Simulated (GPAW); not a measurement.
# Quasiparticle gap of ZnSe (F-43m) in GPAW

Aim: the G0W0 gap of ZnSe (F-43m) on LDA, step by step.

Calculated with GPAW 26.7.0; LDA and many-body steps on it, plane waves.

**What was measured.**

- Gap 2.695 ± 0.003 eV: excitonic gap from free-exciton PL, not corrected for exciton binding; photoluminescence; 300 K; bulk crystal (Bridgman-grown crystal, polished and etched) (“Alloy Disordering Effects on the Thermal Conductivity and Energy Gap Temperature Dependence of Cd1−xZnxSe Ternary Crystals Grown by the Bridgman Method”, 2023, pmc:10253836).

Report form: inputs, costs, results and the conclusion, without the logs.

**1. The starting structure**

The structure is cubic, space group F-43m (No. 216). Conventional cell: a = 5.668 Å, b = 5.668 Å, c = 5.668 Å, α = 90.00°, β = 90.00°, γ = 90.00°. Zn has 4 Se at 2.45 Å nearest. Nearest to Se lie 4 Zn at 2.45 Å. Farther neighbours, and contacts between anions beyond the nearest, are not listed.

As a file:

```cif
data_structure
_symmetry_space_group_name_H-M 'P 1'
_symmetry_Int_Tables_number 1
_cell_length_a 4.0076
_cell_length_b 4.0076
_cell_length_c 4.0076
_cell_angle_alpha 60.000
_cell_angle_beta 60.000
_cell_angle_gamma 60.000
_cell_volume 45.51
loop_
_atom_site_label
_atom_site_type_symbol
_atom_site_fract_x
_atom_site_fract_y
_atom_site_fract_z
_atom_site_occupancy
Zn1 Zn 0.00000 0.00000 0.00000 1
Se2 Se 0.25000 0.25000 0.25000 1
```

The cell and positions come from the Crystallography Open Database and are kept as given unless a step says otherwise.

**2. Ground state**

This step: GPAW 26.7.0; DFT, LDA, plane waves, PAW.

The ground-state density comes first.

run.py reads:

```python
import json
import numpy as np
from gpaw.mpi import world
from ase import Atoms
from gpaw import GPAW, PW, FermiDirac

atoms = Atoms(['Zn', 'Se'],
    cell=[[0.0000000000, 2.8338000000, 2.8338000000],
      [2.8338000000, 0.0000000000, 2.8338000000],
      [2.8338000000, 2.8338000000, 0.0000000000]],
    scaled_positions=[[0.0000000000, 0.0000000000, 0.0000000000],
      [0.2500000000, 0.2500000000, 0.2500000000]],
    pbc=(True, True, True))
calc = GPAW(mode=PW(600),
    xc='LDA',
    kpts={'size': (8, 8, 8), 'gamma': True},
    occupations=FermiDirac(0.001),
    nbands=-7,
    convergence={'density': 1e-6, 'bands': -3},
    maxiter=100,
    txt='gs.txt')
atoms.calc = calc
res = {'energy': atoms.get_potential_energy()}
kpts = calc.get_ibz_k_points()
res['kpts'] = kpts
res['eigenvalues'] = [calc.get_eigenvalues(kpt=k) for k in range(len(kpts))]
res['n_electrons'] = calc.get_number_of_electrons()
calc.write('gs.gpw')

if world.rank == 0:
    with open('result.json', 'w') as f:
        json.dump(res, f, default=lambda x: x.tolist())
```

Started as:

```sh
> mpirun -n 8 gpaw python run.py
```

It took 7.3 s on 8 MPI ranks of AMD EPYC 7R43, shared host; peak memory 1.3 GiB; 55 s of CPU time.

Read from the output:

| Property | Result |
| --- | --- |
| total energy | -7.445 eV |
| gap | 1.045 eV |
| k of the valence top | 0, 0, 0 |
| k of the conduction bottom | 0, 0, 0 |
| least direct gap | 1.045 eV |

The gap is direct, at Γ.

**3. Bands along the symmetry lines**

Levels along a band path, at the cheap level, show where the edges lie and whether the meshes to come will hold them.

run.py reads:

```python
import json
import numpy as np
from gpaw.mpi import world
from gpaw import GPAW

path = [[0.000000, 0.000000, 0.000000],
    [-0.062500, -0.062500, 0.000000],
    [-0.125000, -0.125000, 0.000000],
    [-0.187500, -0.187500, 0.000000],
    [-0.250000, -0.250000, 0.000000],
    [-0.312500, -0.312500, 0.000000],
    [-0.375000, -0.375000, 0.000000],
    [-0.437500, -0.437500, 0.000000],
    [-0.500000, -0.500000, 0.000000],
    [-0.484375, -0.484375, 0.031250],
    [-0.468750, -0.468750, 0.062500],
    [-0.453125, -0.453125, 0.093750],
    [-0.437500, -0.437500, 0.125000],
    [-0.421875, -0.421875, 0.156250],
    [-0.406250, -0.406250, 0.187500],
    [-0.390625, -0.390625, 0.218750],
    [-0.375000, -0.375000, 0.250000],
    [-0.375000, 0.000000, 0.375000],
    [-0.328125, 0.000000, 0.328125],
    [-0.281250, 0.000000, 0.281250],
    [-0.234375, 0.000000, 0.234375],
    [-0.187500, 0.000000, 0.187500],
    [-0.140625, 0.000000, 0.140625],
    [-0.093750, 0.000000, 0.093750],
    [-0.046875, 0.000000, 0.046875],
    [0.000000, 0.000000, 0.000000],
    [0.000000, 0.000000, 0.062500],
    [0.000000, 0.000000, 0.125000],
    [0.000000, 0.000000, 0.187500],
    [0.000000, 0.000000, 0.250000],
    [0.000000, 0.000000, 0.312500],
    [0.000000, 0.000000, 0.375000],
    [0.000000, 0.000000, 0.437500],
    [0.000000, 0.000000, 0.500000],
    [-0.062500, -0.031250, 0.468750],
    [-0.125000, -0.062500, 0.437500],
    [-0.187500, -0.093750, 0.406250],
    [-0.250000, -0.125000, 0.375000],
    [-0.312500, -0.156250, 0.343750],
    [-0.375000, -0.187500, 0.312500],
    [-0.437500, -0.218750, 0.281250],
    [-0.500000, -0.250000, 0.250000],
    [-0.500000, -0.281250, 0.218750],
    [-0.500000, -0.312500, 0.187500],
    [-0.500000, -0.343750, 0.156250],
    [-0.500000, -0.375000, 0.125000],
    [-0.500000, -0.406250, 0.093750],
    [-0.500000, -0.437500, 0.062500],
    [-0.500000, -0.468750, 0.031250],
    [-0.500000, -0.500000, 0.000000]]
calc = GPAW('gs.gpw').fixed_density(kpts=path,
    symmetry='off',
    nbands=19,
    convergence={'bands': 15},
    txt='bands.txt')
res = {}
kpts = calc.get_ibz_k_points()
res['kpts'] = kpts
res['eigenvalues'] = [calc.get_eigenvalues(kpt=k) for k in range(len(kpts))]
res['n_electrons'] = calc.get_number_of_electrons()

if world.rank == 0:
    with open('result.json', 'w') as f:
        json.dump(res, f, default=lambda x: x.tolist())
```

Started as:

```sh
> mpirun -n 8 gpaw python run.py
```

Wall time 8.5 s (8 MPI ranks); peak memory 1.4 GiB; 64 s of CPU time.

This step gave:

```yaml
gap: 1.045 eV
k_of_the_valence_top: 0, 0, 0
k_of_the_conduction_bottom: 0, 0, 0
least_direct_gap: 1.045 eV
```

The gap is 1.045 eV, as in the run before at this level.

The electronic bands at the labelled points (eV, zero at the top of the highest filled band):

```
    point  band 6  band 7  band 8  band 9  band 10  band 11  band 12  band 13
        Γ   -6.27    0.00    0.00    0.00     1.04     5.72     5.72     5.72
  halfway   -6.24   -2.95   -1.26   -1.26     3.80     3.85     7.93     7.93
        X   -6.09   -4.82   -2.20   -2.20     2.82     3.33    10.50    11.09
  halfway   -6.05   -4.80   -2.59   -2.10     3.09     3.93     9.78    10.38
        U   -6.00   -4.78   -3.13   -1.81     3.43     5.48     8.88     9.18
jump to K   -6.00   -4.78   -3.13   -1.81     3.43     5.48     8.88     9.18
  halfway   -6.25   -3.40   -1.77   -0.50     3.64     5.81     6.53     6.60
        Γ   -6.27    0.00    0.00    0.00     1.04     5.72     5.72     5.72
  halfway   -6.27   -3.11   -0.48   -0.48     2.57     6.35     6.35     6.41
        L   -6.11   -5.29   -0.87   -0.87     2.36     6.30     6.30     8.35
  halfway   -6.05   -4.95   -2.45   -1.48     4.09     5.41     7.30     8.53
        W   -5.96   -4.75   -2.80   -2.70     5.35     5.45     6.82     7.57
  halfway   -6.02   -4.79   -2.51   -2.46     3.72     4.17     9.08     9.15
        X   -6.09   -4.82   -2.20   -2.20     2.82     3.33    10.50    11.09
```

**4. Empty states on the mesh, 4×4×4 mesh, 199 bands**

The sums over transitions need many empty states on a uniform mesh; this step solves for them.

run.py reads:

```python
import json
import numpy as np
from gpaw.mpi import world
from gpaw import GPAW

calc = GPAW('gs.gpw').fixed_density(kpts={'size': (4, 4, 4), 'gamma': True},
    parallel={'domain': 1, 'band': 1},
    txt='nscf.txt')
calc.diagonalize_full_hamiltonian(nbands=199)
calc.write('full.gpw', mode='all')
res = {}
kpts = calc.get_ibz_k_points()
res['kpts'] = kpts
res['eigenvalues'] = [calc.get_eigenvalues(kpt=k) for k in range(len(kpts))]
res['n_electrons'] = calc.get_number_of_electrons()

if world.rank == 0:
    with open('result.json', 'w') as f:
        json.dump(res, f, default=lambda x: x.tolist())
```

Started as:

```sh
> mpirun -n 8 gpaw python run.py
```

Elapsed: 8.3 s, on 8 MPI ranks; peak memory 2.5 GiB.

Read from the output:

```
gap                                                           : 1.045 eV
k of the valence top                                          : 0, 0, 0
k of the conduction bottom                                    : 0, 0, 0
least direct gap                                              : 1.045 eV
k points computed                                             : 8
lowest point of the top converged band, above the valence top : 138.8352 eV
```

On this mesh the gap is 1.045 eV.

**5. Screening and self-energy, 4×4×4 mesh, 189 bands, screening to 150 eV**

G0W0 replaces the xc potential by the self-energy, built once from these orbitals. Only a window of levels is corrected, while the sums run over the empty bands that the input names.

This step: G0W0 on LDA, plane waves, PAW.

run.py reads:

```python
import json
import numpy as np
from gpaw.mpi import world
from gpaw.response.g0w0 import G0W0

gw = G0W0('full.gpw',
    filename='gw',
    kpts=[0],
    bands=(7, 11),
    ecut=150,
    nbands=189,
    integrate_gamma='WS',
    ppa=True)
gw.calculate()
res = {mode: {k: v for k, v in r.items() if k != 'sigma_eskwn'}
       for mode, r in gw.all_results.items()}

if world.rank == 0:
    with open('result.json', 'w') as f:
        json.dump(res, f, default=lambda x: x.tolist())
```

Started as:

```sh
> mpirun -n 8 gpaw python run.py
```

The job ended after 44 s (8 MPI ranks; peak memory 2.4 GiB; 5.8 min of CPU time).

This step gave:

* G0W0 gap on the mesh: 2.326 eV
* least direct G0W0 gap on the computed points: 2.326 eV
* Z at the valence top: 0.7833
* Z at the conduction bottom: 0.8060
* starting gap on the mesh: 1.045 eV
* k of the valence top: 0, 0, 0
* k of the conduction bottom: 0, 0, 0

The gap on the mesh goes from 1.04 eV to 2.33 eV, a correction of +1.28 eV.

Limits: finite bands, cutoff and mesh; no spin-orbit coupling; coarse k mesh. v1 is the top filled band, c1 the lowest empty one. The levels before and after the correction (eV, zero at the valence-band top of each column):

```
           conduction bottom  valence top
Kohn-Sham               1.04         0.00
     G0W0               2.33         0.00
```

|  | level | energy (eV) |
| --- | --- | --- |
| Kohn-Sham | Γ v2-v1 | 0.000 |
| Kohn-Sham | Γ c1 | 1.045 |
| Kohn-Sham | Γ c2 | 5.718 |
| G0W0 | Γ v2-v1 | 0.000 |
| G0W0 | Γ c1 | 2.326 |
| G0W0 | Γ c2 | 6.767 |

**6. Where the time went**

Times are wall times on 8 MPI ranks of AMD EPYC 7R43, shared host, good to a factor of about two.

```
                          step   time  share  memory (GiB)
                  ground state  7.3 s   11 %           1.3
bands along the symmetry lines  8.5 s   12 %           1.4
      empty states on the mesh  8.3 s   12 %           2.5
     screening and self-energy   44 s   65 %           2.4
```

**7. Outcome**

```
LDA gap              : 1.04 eV, direct
G0W0 gap on the mesh : 2.33 eV
GW settings          : 4×4×4 mesh, 189 bands, screening to 150 eV, Godby-Needs plasmon pole
known limits         : short of the basis limit; no spin-orbit coupling; coarse k mesh
```

What this shows: G0W0 moves the gap on the mesh from 1.04 eV to 2.33 eV (+1.28 eV), with Z of 0.78 and 0.81 at the edges. The dearest step here is «screening and self-energy». Against experiment, by G0W0@LDA: the direct gap of 2.33 eV lies −0.37 eV from the measured 2.695 ± 0.003 eV (exciton, 300 K, 2023). An exciton line or allowed optical edge lies below the quasiparticle gap by the binding energy; a forbidden edge can push the onset above it. The calculation has static nuclei and no excitons; a measured gap holds zero-point and thermal motion, which mostly lowers it. Against the values above the computed gap that would widen the miss. A likelier cause is the start: a gap of 1.04 eV screens too strongly, and one shot does not repair it. Bands and cutoff are finite, so the gap stands short of the basis limit, usually by up to a few tenths of an eV; the mesh is an error of its own. In this program the long-wavelength screening can come out low in d oxides and layered crystals. The 4×4×4 mesh is coarse for this cell, which bears on the long-range parts of exchange and screening. The many-body steps are scalar-relativistic: spin-orbit coupling is not in them.

[Long decimals in the printed logs are rounded to 6 places.]

[Logs are printed without paths, hosts, clocks, repeated set-up lines and the standing remarks that a program may print on its own settings, such as how far it seeks lower states.]

[Paths, hosts, dates, memory and timing lines, banners, echoed tables and standing remarks are left out of the program output; an unnamed-code launch command may be rebuilt from the run's recorded settings. Measured values are a selection of at most five: reports struck by readers or far from the other reports are left out. None is set beside runs whose start may be inverted or whose files or cutoffs have a known fault.]

[Runs of the session that timed out or met a known fault of the program may be left out.]

[Hosts, paths, dates, database ids (printed as entryN), source tags and the programs' standing remarks are cut or masked in the printed files.]

[Where the starting crystal was built by hand or by swapping elements, it need not be the compound's stable phase.]
